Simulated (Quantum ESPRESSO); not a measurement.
# CaF2 (Fluorite): a mode Grüneisen parameter, worked out

By how much does an optical zone-centre mode of CaF2 (Fluorite) shift under hydrostatic pressure?

Calculated with Quantum ESPRESSO 7.5; DFT PBE, scalar-relativistic, plane waves, PseudoDojo norm-conserving pseudopotentials.

## Step 1: The relaxed structure

The structure is cubic, space group Fm-3m (No. 225). Conventional cell: a = 5.504 Å, b = 5.504 Å, c = 5.504 Å, α = 90.00°, β = 90.00°, γ = 90.00°. Nearest to Ca lie 8 F at 2.38 Å. Nearest to F lie 4 Ca at 2.38 Å. Farther neighbours and most contacts between anions are not listed.

This is the cell after its relaxation at this level of theory, not the database cell from which that began.

## Step 2: Runs at several volumes

The relaxed cell is scaled uniformly; in this structure symmetry fixes all atoms, so nothing has to be relaxed anew. Each volume gets a ground state and a response at Γ. The mode followed is the highest one without the macroscopic field, of symmetry T2g; longitudinal polar modes lie higher. Cutoff 92 Ry, k mesh 8×8×8.

From the response at V/V₀ = 0.94:

The program printed:

```text
[banners, grids, parts of the stress and lines that vanish by symmetry left out]
Program PHONON v.7.5
     Reading xml data from directory:

[...]
Exchange-correlation= PBE
                           (   1   4   3   4   0   0   0)
[...]
kinetic-energy cut-off    =      92.0000  Ry
     charge density cut-off    =     368.0000  Ry
     convergence threshold     =      1.0E-18
[...]
Exchange-correlation= PBE
                           (   1   4   3   4   0   0   0)
[...]
q = (   0.0000000   0.0000000   0.0000000 )
     49 Sym.Ops. (with q -> -q+G )
     G cutoff =  967.6440  (  31283 G-vectors)     FFT grid: ( 45, 45, 45)
     number of k points=    29
[...]
Mode symmetry, O_h (m-3m)  point group:
[...]
Dielectric constant
[...]
End of electric fields calculation
          Dielectric constant in cartesian axis
          (       2.296864069       0.000000000       0.000000000 )
          (       0.000000000       2.296864069      -0.000000000 )
          (       0.000000000      -0.000000000       2.296864069 )
          Effective charges (d Force / dE) in cartesian axis without acoustic sum rule applied (asr)
           atom    1  Ca    Mean Z*:        2.37818
      Ex  (        2.37818        0.00000       -0.00000 )
      Ey  (        0.00000        2.37818        0.00000 )
      Ez  (       -0.00000        0.00000        2.37818 )
           atom    2  F     Mean Z*:       -1.18896
      Ex  (       -1.18896       -0.00000       -0.00000 )
      Ey  (       -0.00000       -1.18896       -0.00000 )
      Ez  (       -0.00000        0.00000       -1.18896 )
           atom    3  F     Mean Z*:       -1.18896
      Ex  (       -1.18896       -0.00000       -0.00000 )
      Ey  (       -0.00000       -1.18896        0.00000 )
      Ez  (       -0.00000        0.00000       -1.18896 )
          Effective charges Sum: Mean:        0.00027
[...]
Effective charges (d Force / dE) in cartesian axis with asr applied:
           atom    1  Ca    Mean Z*:        2.37809
[...]
atom    2  F     Mean Z*:       -1.18905
[...]
atom    3  F     Mean Z*:       -1.18905
[...]
Representation #   1 modes #   1   2   3
[...]
End of self-consistent calculation
     Convergence has been achieved
     Representation #   2 modes #   4   5   6
[...]
End of self-consistent calculation
     Convergence has been achieved
     Representation #   3 modes #   7   8   9
[...]
End of self-consistent calculation
     Convergence has been achieved
[...]
Dielectric constant in cartesian axis
          (       2.296864069       0.000000000       0.000000000 )
          (       0.000000000       2.296864069      -0.000000000 )
          (       0.000000000      -0.000000000       2.296864069 )
          Effective charges (d Force / dE) in cartesian axis without acoustic sum rule applied (asr)
           atom    1  Ca    Mean Z*:        2.37818
      Ex  (        2.37818        0.00000       -0.00000 )
      Ey  (        0.00000        2.37818        0.00000 )
      Ez  (       -0.00000        0.00000        2.37818 )
           atom    2  F     Mean Z*:       -1.18896
      Ex  (       -1.18896       -0.00000       -0.00000 )
      Ey  (       -0.00000       -1.18896       -0.00000 )
      Ez  (       -0.00000        0.00000       -1.18896 )
           atom    3  F     Mean Z*:       -1.18896
      Ex  (       -1.18896       -0.00000       -0.00000 )
      Ey  (       -0.00000       -1.18896        0.00000 )
      Ez  (       -0.00000        0.00000       -1.18896 )
          Effective charges Sum: Mean:        0.00027
[...]
Effective charges (d Force / dE) in cartesian axis with asr applied:
           atom    1  Ca    Mean Z*:        2.37809
[...]
atom    2  F     Mean Z*:       -1.18905
[...]
atom    3  F     Mean Z*:       -1.18905
[...]
q = (    0.000000000   0.000000000   0.000000000 )
[...]
freq (    1) =       0.161558 [THz] =       5.389007 [cm-1]
     freq (    2) =       0.161558 [THz] =       5.389007 [cm-1]
     freq (    3) =       0.161558 [THz] =       5.389007 [cm-1]
     freq (    4) =       8.108546 [THz] =     270.471985 [cm-1]
     freq (    5) =       8.108546 [THz] =     270.471985 [cm-1]
     freq (    6) =       8.108546 [THz] =     270.471985 [cm-1]
     freq (    7) =      10.114080 [THz] =     337.369396 [cm-1]
     freq (    8) =      10.114080 [THz] =     337.369396 [cm-1]
     freq (    9) =      10.114080 [THz] =     337.369396 [cm-1]
[...]
Mode symmetry, O_h (m-3m)  point group:
     freq (   1-   3) =          5.4  [cm-1]   --> T_1u G_15  G_4- I
     freq (   4-   6) =        270.5  [cm-1]   --> T_1u G_15  G_4- I
     freq (   7-   9) =        337.4  [cm-1]   --> T_2g G_25' G_5+ R

   JOB DONE.
```

One volume, V/V₀ = 0.97, is held back as a test.

```tsv
V/V₀	volume (Å³/atom)	pressure (GPa)	ω (cm⁻¹)
0.94	13.061	5.53	337.37
0.97	13.477	2.54	held back
1	13.894	-0.01	306.51
1.03	14.311	-2.16	292.54
1.06	14.728	-3.99	279.44
```

## Step 3: The fit

The mode Grüneisen parameter is γ = −d ln ω / d ln V.

```tsv
ln(V/V₀)	ln ω
-0.0619	5.8212
0.0000	5.7253
0.0296	5.6786
0.0583	5.6328
```

A straight line through these points has the slope -1.567, so γ = 1.57; at V/V₀ = 0.97 it predicts ω = exp(5.7246 + 0.0477) = 321.29 cm⁻¹.

A parabola of pressure against ln V through V/V₀ = 0.97, 1 and 1.03 gives the bulk modulus B = −dP/d ln V = 78 GPa at V₀. With ω₀ from the fitted line the pressure coefficient follows as dω/dP = γ ω₀ / B = 1.57 × 306.3 / 78 = 6.15 cm⁻¹/GPa.

## Step 4: The run that was held back

The program printed:

```text
[banners, grids, parts of the stress and lines that vanish by symmetry left out]
[banner, memory and clock lines left out]
Program PHONON v.7.5

[...]
Exchange-correlation= PBE
                           (   1   4   3   4   0   0   0)
[...]
kinetic-energy cut-off    =      92.0000  Ry
     charge density cut-off    =     368.0000  Ry
     convergence threshold     =      1.0E-18
[...]
Exchange-correlation= PBE
                           (   1   4   3   4   0   0   0)
[...]
q = (   0.0000000   0.0000000   0.0000000 )
     49 Sym.Ops. (with q -> -q+G )
     G cutoff =  988.1242  (  32647 G-vectors)     FFT grid: ( 45, 45, 45)
     number of k points=    29
[...]
Mode symmetry, O_h (m-3m)  point group:
[...]
Dielectric constant
[...]
End of electric fields calculation
          Dielectric constant in cartesian axis
          (       2.276543063       0.000000000      -0.000000000 )
          (      -0.000000000       2.276543063       0.000000000 )
          (      -0.000000000       0.000000000       2.276543063 )
          Effective charges (d Force / dE) in cartesian axis without acoustic sum rule applied (asr)
           atom    1  Ca    Mean Z*:        2.37123
      Ex  (        2.37123        0.00000        0.00000 )
      Ey  (        0.00000        2.37123       -0.00000 )
      Ez  (        0.00000       -0.00000        2.37123 )
           atom    2  F     Mean Z*:       -1.18548
      Ex  (       -1.18548       -0.00000       -0.00000 )
      Ey  (       -0.00000       -1.18548        0.00000 )
      Ez  (       -0.00000        0.00000       -1.18548 )
[...]
(      -0.000000000       0.000000000       2.276543063 )
          Effective charges (d Force / dE) in cartesian axis without acoustic sum rule applied (asr)
           atom    1  Ca    Mean Z*:        2.37123
      Ex  (        2.37123        0.00000        0.00000 )
      Ey  (        0.00000        2.37123       -0.00000 )
      Ez  (        0.00000       -0.00000        2.37123 )
           atom    2  F     Mean Z*:       -1.18548
      Ex  (       -1.18548       -0.00000       -0.00000 )
      Ey  (       -0.00000       -1.18548        0.00000 )
      Ez  (       -0.00000        0.00000       -1.18548 )
           atom    3  F     Mean Z*:       -1.18548
      Ex  (       -1.18548        0.00000       -0.00000 )
      Ey  (        0.00000       -1.18548        0.00000 )
      Ez  (       -0.00000        0.00000       -1.18548 )
          Effective charges Sum: Mean:        0.00026
[...]
Effective charges (d Force / dE) in cartesian axis with asr applied:
           atom    1  Ca    Mean Z*:        2.37114
[...]
atom    2  F     Mean Z*:       -1.18557
[...]
atom    3  F     Mean Z*:       -1.18557
[...]
q = (    0.000000000   0.000000000   0.000000000 )
[...]
freq (    1) =       0.146098 [THz] =       4.873316 [cm-1]
     freq (    2) =       0.146098 [THz] =       4.873316 [cm-1]
     freq (    3) =       0.146098 [THz] =       4.873316 [cm-1]
     freq (    4) =       7.479348 [THz] =     249.484179 [cm-1]
     freq (    5) =       7.479348 [THz] =     249.484179 [cm-1]
     freq (    6) =       7.479348 [THz] =     249.484179 [cm-1]
     freq (    7) =       9.635195 [THz] =     321.395509 [cm-1]
     freq (    8) =       9.635195 [THz] =     321.395509 [cm-1]
     freq (    9) =       9.635195 [THz] =     321.395509 [cm-1]
[...]
Mode symmetry, O_h (m-3m)  point group:
     freq (   1-   3) =          4.9  [cm-1]   --> T_1u G_15  G_4- I
     freq (   4-   6) =        249.5  [cm-1]   --> T_1u G_15  G_4- I
     freq (   7-   9) =        321.4  [cm-1]   --> T_2g G_25' G_5+ R
```

It gives 321.40 cm⁻¹ against the predicted 321.29 cm⁻¹, a miss of 0.1 cm⁻¹.

## Step 5: What came out

```yaml
mode_grueneisen_parameter: 1.567
bulk_modulus: 78.1 GPa
pressure_coefficient: 6.15 cm⁻¹/GPa
```

In words: The highest optical mode of CaF2 (Fluorite) without the LO-TO term stiffens by 6.15 cm⁻¹ a GPa near the relaxed volume, with γ = 1.57. The power law meets all 5 runs within 0.07 %; between neighbouring volumes γ runs from 1.54 to 1.60. Such a coefficient turns a measured shift of this mode into a hydrostatic stress; uniaxial or biaxial stress splits the mode and needs deformation potentials. These are harmonic values at zero temperature for the structure held cubic, which a run at Γ can't show to be stable; the bulk modulus rests on three points.

Measured cost of this study's runs, whether or not they are used above (PBE, CaF2, 3 atoms, k-mesh 8×8×8, cutoff 92 Ry), all on 4 MPI ranks of Intel Xeon 6975P-C (Granite Rapids), shared host:

| program | run | runs | wall time |
| --- | --- | --- | --- |
| Quantum ESPRESSO's pw.x | SCF | 5 | 8.2 to 10 s each |
| Quantum ESPRESSO's ph.x | phonons by linear response | 5 | 2.4 to 2.8 min each |

Each time is that of one step. Some steps read the files of earlier runs, which need not all be listed here.

[Host names and launcher messages were left out of these logs when they were recorded.]

[Logs are printed without paths, hosts, clocks, repeated set-up lines and the standing remarks that a program may print on its own settings, such as how far it seeks lower states.]

[Hosts, paths, dates, database ids (printed as entryN), source tags and the programs' standing remarks are cut or masked in the printed files.]
